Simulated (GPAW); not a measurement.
# Core-hole calculation of the O K edge in Cs2O (R-3m)

Aim: the near-edge shape at the O K edge of Cs2O (R-3m), and what the core hole does to it.

Method: X-ray absorption from dipole matrix elements to empty bands, plane-wave PAW LDA, in GPAW 26.7.0.

## 1. Set-up

It takes space group R-3m (No. 166, trigonal). Conventional cell: a = 4.256 Å, b = 4.256 Å, c = 18.990 Å, α = 90.00°, β = 90.00°, γ = 120.00°. Nearest to Cs lie 3 O at 2.86 Å. Nearest to O lie 6 Cs at 2.86 Å. Farther neighbours and most contacts between anions are not listed.

Coordinates:

```xyz
3
Lattice="2.1280 1.2286 6.3300 -2.1280 1.2286 6.3300 0.0000 -2.4572 6.3300" Properties=species:S:1:pos:R:3 pbc="T T T"
Cs    0.0000    0.0000   14.1286
Cs    0.0000    0.0000    4.8614
O     0.0000    0.0000    0.0000
```

## 2. The field without a hole

The ground state comes first: it tells whether the system has a gap, which decides how the excited electron is treated.

File scf.py:

```python
import numpy as np
from ase import Atoms
from ase.parallel import parprint, paropen
from gpaw import GPAW, PW, FermiDirac, Mixer, MixerDif, setup_paths
from gpaw.test import gen
setup_paths.insert(0, '.')
gen('O', name='nch1s', xcname='LDA', corehole=(1, 0, 0), write_xml=True)
from gpaw.mpi import world
world.barrier()

atoms = Atoms('Cs2O',
    cell=[[2.128, 1.22860137, 6.33],
     [-2.128, 1.22860137, 6.33],
     [0, -2.45720275, 6.33]],
    scaled_positions=[[0.744, 0.744, 0.744],
     [0.256, 0.256, 0.256],
     [0, 0, 0]],
    pbc=True)
atoms.calc = calc = GPAW(legacy_gpaw=True, mode=PW(500), xc='LDA', setups={2: 'nch1s'},
    kpts={'size': (7, 7, 7), 'gamma': True}, occupations=FermiDirac(0.05),
    charge=0, mixer=Mixer(0.1, 5, 50), maxiter=150,
    convergence={'density': 0.0001}, txt='scf.txt')
energy = atoms.get_potential_energy() + calc.get_reference_energy()
ef = calc.get_fermi_level()
out = dict(energy=energy, fermi=ef, forces=atoms.get_forces().tolist())
parprint(f'all-electron energy {energy:.4f} eV, Fermi level {ef:.4f} eV')
ev = np.array([[calc.get_eigenvalues(k, s) for k in range(len(calc.get_ibz_k_points()))] for s in range(calc.get_number_of_spins())])
out['homo'], out['lumo'], out['counts'] = ev[ev < ef].max(), ev[ev > ef].min(), sorted(set((ev < ef).sum((0, 2)).tolist()))
out['filled'] = (ev[:, 0] < ef).sum(1).tolist()
import json
with paropen('out.json', 'w') as f:
    json.dump(out, f)
```

The run is started by

```
$ OMP_NUM_THREADS=1 mpirun -n 4 gpaw python scf.py
```

Numbers of over 12 decimals in the logs are rounded to 6 here.

Log:

```text
Input parameters:
  convergence: {density: 0.0001}
  kpts: {gamma: True,
         size: (7, 7, 7)}
  maxiter: 150
  mixer: {backend: pulay,
          beta: 0.1,
          method: separate,
          nmaxold: 5,
          weight: 50}
  mode: {ecut: 500.0,
         name: pw}
  occupations: {fixmagmom: False,
                name: fermi-dirac,
                width: 0.05}
  setups: {2: nch1s}

Initialize ...

[... PAW data sets ...]

Reference energy: -425296.438600  # eV

Spin-paired calculation

[... convergence settings ...]
Symmetries present (total): 4
  [... symmetry matrices ...]

343 k-points: 7 x 7 x 7 Monkhorst-Pack grid
100 k-points in the irreducible part of the Brillouin zone
       k-points in crystal coordinates                weights
   0:     0.00000000    0.00000000    0.00000000          1/343
   1:     0.00000000    0.00000000    0.14285714          2/343
   2:     0.00000000    0.00000000    0.28571429          2/343
   3:     0.00000000    0.00000000    0.42857143          2/343
   4:     0.14285714   -0.14285714    0.00000000          2/343
   5:     0.14285714   -0.14285714    0.14285714          4/343
   6:     0.14285714   -0.14285714    0.28571429          4/343
   7:     0.14285714   -0.14285714    0.42857143          4/343
   8:     0.14285714    0.00000000   -0.42857143          4/343
   9:     0.14285714    0.00000000   -0.28571429          4/343
          ...
  99:     0.42857143    0.42857143    0.42857143          2/343

Wave functions: Plane wave expansion
  Cutoff energy: 500.000 eV
  Number of coefficients (min, max): 2503, 2555
  Pulay-stress correction: 0.000000 eV/Ang^3 (de/decut=0.000000)
  Using FFTW library
  Wavefunction extrapolation:
    Improved wavefunction reuse through dual PAW basis

Occupation numbers: Fermi-Dirac:
  width: 0.0500  # eV

Eigensolver
   Davidson(niter=2)

Densities:
  Coarse grid: 36*36*36 grid
  Fine grid: 72*72*72 grid
  Total Charge: 0.000000

Density mixing:
  Method: separate
  Backend: pulay
  Linear mixing parameter: 0.1
  old densities: 5
  Width of damping distribution: 1.1
  Damping of long wavelength oscillations: 50

[... Hamiltonian set-up ...]
Number of atoms: 3
Number of atomic orbitals: 14
Number of bands in calculation: 14
Number of valence electrons: 24
Bands to converge: occupied

... initialized

Initializing position-dependent things.

Density initialized from atomic densities
Creating initial wave functions:
  14 bands from LCAO basis set

       Cs

       Cs

       O

Atomic positions and initial magnetic moments

Positions:
   0 Cs    -0.000000   -0.000000   14.128560    ( 0.0000,  0.0000,  0.0000)
   1 Cs    -0.000000   -0.000000    4.861440    ( 0.0000,  0.0000,  0.0000)
   2 O      0.000000    0.000000    0.000000    ( 0.0000,  0.0000,  0.0000)

Unit cell:
           periodic     x           y           z      points  spacing
  1. axis:    yes    2.128000    1.228601    6.330000    36     0.1005
  2. axis:    yes   -2.128000    1.228601    6.330000    36     0.1005
  3. axis:    yes    0.000000   -2.457203    6.330000    36     0.1005

  Lengths:   6.790195   6.790195   6.790195
  Angles:   36.527664  36.527664  36.527664

Effective grid spacing dv^(1/3) = 0.1286

iter:   1   -14.729472
iter:   2   -12.575935   -0.95  -0.94
iter:   3   -11.123886   -0.71  -1.03
iter:   4   -12.055136   -0.82  -1.22
iter:   5   -11.196840   -1.65  -1.19
iter:   6   -10.853336   -1.16  -1.39
iter:   7   -10.890692   -1.54  -1.69
iter:   8   -10.870700   -2.76  -1.83
iter:   9   -10.834266   -2.22  -1.90
iter:  10   -10.837800   -3.00  -2.42
iter:  11   -10.833758c  -3.26  -2.37
iter:  12   -10.835318c  -3.32  -2.81
iter:  13   -10.833830c  -3.64  -2.65
iter:  14   -10.833867c  -4.63  -3.29
iter:  15   -10.833826c  -5.39  -3.30
iter:  16   -10.833823c  -5.75  -3.47
iter:  17   -10.833821c  -6.63  -3.69
iter:  18   -10.833820c  -6.86  -3.86
iter:  19   -10.833821c  -6.48  -3.92
iter:  20   -10.833820c  -6.48  -4.02c
iter:  21   -10.833820c  -7.74c -4.82c

Converged after 21 iterations.

Dipole moment: (0.000000, 0.000000, -0.000000) |e|*Ang

Energy contributions relative to reference atoms: (reference = -425296.438600)

Kinetic:         +2.813952
Potential:       +1.358637
External:        +0.000000
XC:             -14.984776
Entropy (-ST):   -0.000003
Local:           -0.021631
SIC:             +0.000000
--------------------------
Free energy:    -10.833821
Extrapolated:   -10.833820

Showing only first 2 kpts
 Kpt  Band  Eigenvalues  Occupancy
  0    10      4.49786    2.00000
  0    11      4.49786    2.00000
  0    12      6.07788    0.00082
  0    13      8.67745    0.00000

  1    10      4.47042    2.00000
  1    11      4.58392    2.00000
  1    12      6.65684    0.00000
  1    13      8.71910    0.00000

Fermi level: 5.68778

Gap: 0.978 eV
Transition (v -> c):
  (s=0, k=75, n=11, [0.43, 0.00, 0.00]) -> (s=0, k=0, n=12, [0.00, 0.00, 0.00])
Direct/indirect transitions are different
Direct gap: 1.580 eV
Transition at: (s=0, k=0, n=11, [0.00, 0.00, 0.00])

Forces in eV/Ang:
  0 Cs    0.00000    0.00000   -0.21079
  1 Cs    0.00000   -0.00000    0.21079
  2 O     0.00000    0.00000    0.00000
Scalar-relativistic atomic LDA calculation for O (Oxygen, Z=8)
Core hole in 1s state (1s occupation: 2.0)
300 radial gridpoints.
|------------------------------------------------|
|------------------------------------------------|
[... the atom generator's iteration count ...]

Energy contributions:
-------------------------
Kinetic:      +74.266897
XC:            -7.772280
Potential:   -141.018865
-------------------------
Total:        -74.524248

state      eigenvalue         ekin         rmax
-----------------------------------------------
1s^2.0 :   -18.772897    28.821965        0.130
2s^2.0 :    -0.872866     3.204810        0.874
2p^4.0 :    -0.337925     2.553337        0.813
-----------------------------------------------
(units: Bohr and Hartree)

Generating PAW setup
Kinetic energy of the core from tauc = 57.689706
Cutoffs:
rc(s)=1.300
rc(p)=1.130
rc(d)=1.170
rc(vbar)=1.300
rc(comp)=1.260
rc(nct)=1.300

Kinetic energy of the core states: 57.643930
Charge: 0.0
Core electrons: 2.0
Valence electrons: 6.0
Pseudo-core charge: 0.000776
Shape function alpha=6.299
Pseudo-electron charge 5.666261
state    eigenvalue         norm
--------------------------------
2s(2) :    -0.872866     1.079797
*s    :     0.127134
2p(4) :    -0.337925     0.876472
*p    :     0.662075
*d    :     0.000000
--------------------------------

Diagonalizing with gridspacing h=0.050

state   all-electron     PAW
-------------------------------
2s:      -0.872866    -0.873954
2p:      -0.337925    -0.341740
*d:                    0.050276
*f:                    0.077289
-------------------------------
all-electron energy -425307.2724 eV, Fermi level 5.6878 eV
```

The job ended after 43 s (4 MPI ranks of Arm Neoverse V2, shared host; peak memory 0.23 GiB).

The mesh shows a gap of 0.98 eV, so the hole is first treated in a charged cell, without the excited electron.

## 3. Spectrum without a core hole, O atom 3

This cheap baseline ignores the attraction of the hole: it shows the absorber's empty states as they are in the ground state. The data set with a hole of occupation 0 only carries the core orbital.

The absorber has 6 Cs at 2.86 Å (octahedral, site symmetry -3m).

File xas.py:

```python
import numpy as np
from ase import Atoms
from ase.parallel import parprint, paropen
from gpaw import GPAW, PW, FermiDirac, Mixer, MixerDif, setup_paths
from gpaw.test import gen
setup_paths.insert(0, '.')
gen('O', name='nch1s', xcname='LDA', corehole=(1, 0, 0), write_xml=True)
from gpaw.mpi import world
world.barrier()

atoms = Atoms('Cs2O',
    cell=[[2.128, 1.22860137, 6.33],
     [-2.128, 1.22860137, 6.33],
     [0, -2.45720275, 6.33]],
    scaled_positions=[[0.744, 0.744, 0.744],
     [0.256, 0.256, 0.256],
     [0, 0, 0]],
    pbc=True)
atoms.calc = calc = GPAW(legacy_gpaw=True, mode=PW(500), xc='LDA', setups={2: 'nch1s'},
    kpts={'size': (7, 7, 7), 'gamma': True}, occupations=FermiDirac(0.02),
    charge=0, mixer=Mixer(0.1, 5, 50), maxiter=150,
    convergence={'density': 0.0001}, txt='scf.txt')
energy = atoms.get_potential_energy() + calc.get_reference_energy()
ef = calc.get_fermi_level()
out = dict(energy=energy, fermi=ef, forces=atoms.get_forces().tolist())
parprint(f'all-electron energy {energy:.4f} eV, Fermi level {ef:.4f} eV')
ev = np.array([[calc.get_eigenvalues(k, s) for k in range(len(calc.get_ibz_k_points()))] for s in range(calc.get_number_of_spins())])
out['homo'], out['lumo'], out['counts'] = ev[ev < ef].max(), ev[ev > ef].min(), sorted(set((ev < ef).sum((0, 2)).tolist()))
out['filled'] = (ev[:, 0] < ef).sum(1).tolist()

from ase.units import Ha
from gpaw.xas import dipole_matrix_elements
nb = int(calc.get_number_of_electrons() / 2) + 62
top, nb = nb, nb + 8 + nb // 12
nscf = calc.fixed_density(kpts={'size': (5, 5, 5), 'gamma': True}, nbands=nb,
    convergence={'bands': top, 'eigenstates': 1e-5}, maxiter=60, txt='nscf.txt')
cell = atoms.cell.array
ops = [cell.T @ U.T @ np.linalg.inv(cell.T) for U in nscf.wfs.kd.symmetry.op_scc]
filled = [12]  # bands filled in the ground state, by spin
E = np.arange(-25, 34, 0.1)
fwhm = np.interp(E, [4, 25], [0.9, 3.5])
Y, X, zero, highest = 0, 0, 1e9, 1e9
for spin in range(nscf.get_number_of_spins()):
    wfs = nscf.wfs
    A = dipole_matrix_elements(wfs.setups[2])
    eps = np.zeros((wfs.kd.nibzkpts, nb))
    d = np.zeros((3, A.shape[1], wfs.kd.nibzkpts, nb), complex)
    for kpt in wfs.kpt_u:
        if kpt.s == spin and 2 in kpt.P_ani:
            eps[kpt.k] = kpt.eps_n * Ha
            d[:, :, kpt.k] = (kpt.weight * wfs.nspins / 2) ** 0.5 * np.inner(A, kpt.P_ani[2])
    world.sum(eps)
    world.sum(d)
    T = np.einsum('amkn,bmkn->abkn', d, d.conj()).real
    T = sum(np.einsum('ai,ijkn,bj->abkn', R, T, R) for R in ops) / len(ops)
    empty = np.ones_like(eps, bool) & (np.arange(nb) >= filled[spin])
    zero, highest = min(zero, eps[empty].min()), min(highest, eps[:, top - 1].min())
    lines = [(eps, T, empty)] if spin == 0 else lines + [(eps, T, empty)]
for eps, T, empty in lines:
    f = np.einsum('aakn->akn', T).reshape(3, -1)
    x = eps.ravel() - zero
    w = np.interp(x, E, fwhm) / 2.35482
    g = np.exp(-0.5 * ((E[:, None] - x) / w) ** 2) / (w * (2 * np.pi) ** 0.5)
    Y = Y + (f * empty.ravel()) @ g.T
    X = X + (f * ~empty.ravel()) @ g.T
out.update(E=E.round(2).tolist(), xas=Y.tolist(), xes=X.tolist(), zero=zero, valid=highest - zero, nk=len(eps), nb=nb)
for i in range(0, len(E), 10):
    parprint(f'{E[i]:7.2f}', *(f'{v:10.3e}' for v in Y[:, i]))
import json
with paropen('out.json', 'w') as f:
    json.dump(out, f)
```

The run is started by

```
$ OMP_NUM_THREADS=1 mpirun -n 4 gpaw python xas.py
```

Log:

```text
Input parameters:
  convergence: {density: 0.0001}
  kpts: {gamma: True,
         size: (7, 7, 7)}
  maxiter: 150
  mixer: {backend: pulay,
          beta: 0.1,
          method: separate,
          nmaxold: 5,
          weight: 50}
  mode: {ecut: 500.0,
         name: pw}
  occupations: {fixmagmom: False,
                name: fermi-dirac,
                width: 0.02}
  setups: {2: nch1s}

Initialize ...

[...]
*p    :     0.662075
*d    :     0.000000
--------------------------------

Diagonalizing with gridspacing h=0.050

state   all-electron     PAW
-------------------------------
2s:      -0.872866    -0.873954
2p:      -0.337925    -0.341740
*d:                    0.050276
*f:                    0.077289
-------------------------------
all-electron energy -425307.2724 eV, Fermi level 5.7109 eV
[...]
32.00  6.232e-05  6.232e-05  5.223e-05
  33.00  5.943e-05  5.943e-05  5.049e-05
[key lines of the parts left out:]
Converged after 21 iterations.
Dipole moment: (0.000000, 0.000000, -0.000000) |e|*Ang
Free energy:    -10.833821
Fermi level: 5.71093
```

Elapsed: 90 s, on 4 MPI ranks; peak memory 0.32 GiB; 6 min of CPU time.

The O K spectrum, O atom 3, no core hole (energy from the lowest empty level; intensity scaled to a mean of 1 over the first 20 eV; polarised curves are means over the symmetry-equivalent atoms):

| E (eV) | isotropic | ε ⊥ c | ε ∥ c |
| --- | --- | --- | --- |
| -2.00 | 0.00 | 0.00 | 0.00 |
| -1.25 | 0.00 | 0.00 | 0.00 |
| -0.50 | 0.00 | 0.00 | 0.00 |
| 0.25 | 0.05 | 0.05 | 0.04 |
| 1.00 | 0.56 | 0.65 | 0.39 |
| 1.75 | 1.18 | 1.36 | 0.81 |
| 2.50 | 1.43 | 1.22 | 1.85 |
| 3.25 | 0.77 | 0.42 | 1.48 |
| 4.00 | 1.03 | 1.03 | 1.04 |
| 4.75 | 1.08 | 1.29 | 0.65 |
| 5.50 | 1.09 | 1.02 | 1.23 |
| 6.25 | 1.58 | 1.46 | 1.83 |
| 7.00 | 1.82 | 1.80 | 1.88 |
| 7.75 | 1.55 | 1.62 | 1.40 |
| 8.50 | 1.15 | 1.16 | 1.14 |
| 9.25 | 0.74 | 0.73 | 0.75 |
| 10.00 | 0.75 | 0.80 | 0.65 |
| 10.75 | 0.97 | 0.98 | 0.93 |
| 11.50 | 1.05 | 1.04 | 1.08 |
| 12.25 | 0.99 | 1.05 | 0.88 |
| 13.00 | 0.93 | 1.05 | 0.71 |
| 13.75 | 0.92 | 0.98 | 0.80 |
| 14.50 | 0.92 | 0.88 | 0.99 |
| 15.25 | 0.90 | 0.81 | 1.08 |
| 16.00 | 0.87 | 0.80 | 0.99 |
| 16.75 | 0.87 | 0.88 | 0.84 |
| 17.50 | 0.90 | 0.96 | 0.79 |
| 18.25 | 0.92 | 0.98 | 0.80 |
| 19.00 | 0.89 | 0.92 | 0.82 |
| 19.75 | 0.83 | 0.83 | 0.83 |
| 20.50 | 0.77 | 0.74 | 0.83 |
| 21.25 | 0.74 | 0.70 | 0.81 |
| 22.00 | 0.72 | 0.70 | 0.77 |
| 22.75 | 0.74 | 0.73 | 0.75 |
| 23.50 | 0.76 | 0.76 | 0.75 |
| 24.25 | 0.77 | 0.77 | 0.75 |
| 25.00 | 0.74 | 0.75 | 0.72 |
| 25.75 | 0.69 | 0.69 | 0.69 |
| 26.50 | 0.64 | 0.63 | 0.67 |
| 27.25 | 0.63 | 0.61 | 0.67 |
| 28.00 | 0.65 | 0.61 | 0.71 |
| 28.75 | 0.68 | 0.64 | 0.75 |
| 29.50 | 0.71 | 0.68 | 0.76 |
| 30.25 | 0.72 | 0.71 | 0.73 |
| 31.00 | 0.71 | 0.73 | 0.67 |
| 31.75 | 0.68 | 0.72 | 0.61 |

Main maxima below 24 eV (height): 2.4 eV (1.43), 4.4 eV (1.19), 6.9 eV (1.83), 11.5 eV (1.05) and 18.1 eV (0.92). A K edge sees empty p states on the absorber.

The same matrix elements for filled bands give the O K emission of O atom 3 (ground-state approximation; energy from the lowest empty level, largest value 1):

```
E (eV)  emission
-24.00      0.00
-23.25      0.00
-22.50      0.00
-21.75      0.00
-21.00      0.00
-20.25      0.00
-19.50      0.00
-18.75      0.00
-18.00      0.00
-17.25      0.00
-16.50      0.00
-15.75      0.00
-15.00      0.00
-14.25      0.00
-13.50      0.00
-12.75      0.00
-12.00      0.00
-11.25      0.00
-10.50      0.00
 -9.75      0.01
 -9.00      0.01
 -8.25      0.00
 -7.50      0.00
 -6.75      0.00
 -6.00      0.00
 -5.25      0.00
 -4.50      0.00
 -3.75      0.00
 -3.00      0.00
 -2.25      0.12
 -1.50      0.92
 -0.75      0.42
  0.00      0.01
  0.75      0.00
  1.50      0.00
  2.25      0.00
  3.00      0.00
```

Emission maxima: -1.4 eV (1.00).

## 4. Supercell without a hole, the energy reference

The photon energy needs a difference of total energies, so the cell and mesh of the coming hole run are first run without a hole.

scf.py: that of step 2 with these lines changed.

```diff
@@ -10,12 +10,18 @@
 
-atoms = Atoms('Cs2O',
-    cell=[[2.128, 1.22860137, 6.33],
-     [-2.128, 1.22860137, 6.33],
-     [0, -2.45720275, 6.33]],
-    scaled_positions=[[0.744, 0.744, 0.744],
-     [0.256, 0.256, 0.256],
-     [0, 0, 0]],
+atoms = Atoms('Cs6O3',
+    cell=[[0, -2.45720275, 6.33],
+     [0, 7.37160824, 0],
+     [-6.384, -3.68580412, 0]],
+    scaled_positions=[[0.232, 0.744, 0],
+     [0.232, 0.07733333, 0.66666667],
+     [0.232, 0.41066667, 0.33333333],
+     [0.768, 0.256, 0],
+     [0.768, 0.58933333, 0.66666667],
+     [0.768, 0.92266667, 0.33333333],
+     [0, 0, 0],
+     [0, 0.33333333, 0.66666667],
+     [0, 0.66666667, 0.33333333]],
     pbc=True)
-atoms.calc = calc = GPAW(legacy_gpaw=True, mode=PW(500), xc='LDA', setups={2: 'nch1s'},
-    kpts={'size': (7, 7, 7), 'gamma': True}, occupations=FermiDirac(0.05),
+atoms.calc = calc = GPAW(legacy_gpaw=True, mode=PW(500), xc='LDA', setups={6: 'nch1s'},
+    kpts={'size': (2, 2, 2), 'gamma': True}, occupations=FermiDirac(0.02),
     charge=0, mixer=Mixer(0.1, 5, 50), maxiter=150,
```

The run is started by

```
$ OMP_NUM_THREADS=1 mpirun -n 4 gpaw python scf.py
```

Log:

```text
Input parameters:
  convergence: {density: 0.0001}
  kpts: {gamma: True,
         size: (2, 2, 2)}
  maxiter: 150
  mixer: {backend: pulay,
          beta: 0.1,
          method: separate,
          nmaxold: 5,
          weight: 50}
  mode: {ecut: 500.0,
         name: pw}
  occupations: {fixmagmom: False,
                name: fermi-dirac,
                width: 0.02}
  setups: {6: nch1s}

Initialize ...

[...]
2s(2) :    -0.872866     1.079797
*s    :     0.127134
2p(4) :    -0.337925     0.876472
*p    :     0.662075
*d    :     0.000000
--------------------------------

Diagonalizing with gridspacing h=0.050

state   all-electron     PAW
-------------------------------
2s:      -0.872866    -0.873954
2p:      -0.337925    -0.341740
*d:                    0.050276
*f:                    0.077289
-------------------------------
all-electron energy -1275921.8058 eV, Fermi level 5.6347 eV
[key lines of the parts left out:]
Converged after 21 iterations.
Dipole moment: (-0.000000, -0.000000, -0.000000) |e|*Ang
Free energy:    -32.489962
Fermi level: 5.63474
```

Wall time 16 s (4 MPI ranks); peak memory 0.23 GiB; 64 s of CPU time.

Reference energy: -1275921.806 eV with the cores included.

(Continued in part 2 of 2.)

[Banner, clock and machine lines of the logs are left out without a mark of their own.]

[Logs are printed without paths, hosts, clocks, repeated set-up lines and the standing remarks that a program may print on its own settings, such as how far it seeks lower states.]

[Hosts, paths, dates, database ids (printed as entryN), source tags and the programs' standing remarks are cut or masked in the printed files.]

[Lists of maxima count a maximum above −3 eV only where it reaches 4 % of the highest in the window and stands out from its surroundings by 2 % of it (1.5 % where it reaches 55 %); shoulders and weaker maxima are passed over, and of the rest the first, up to two pre-edge ones and the few strongest are named.]
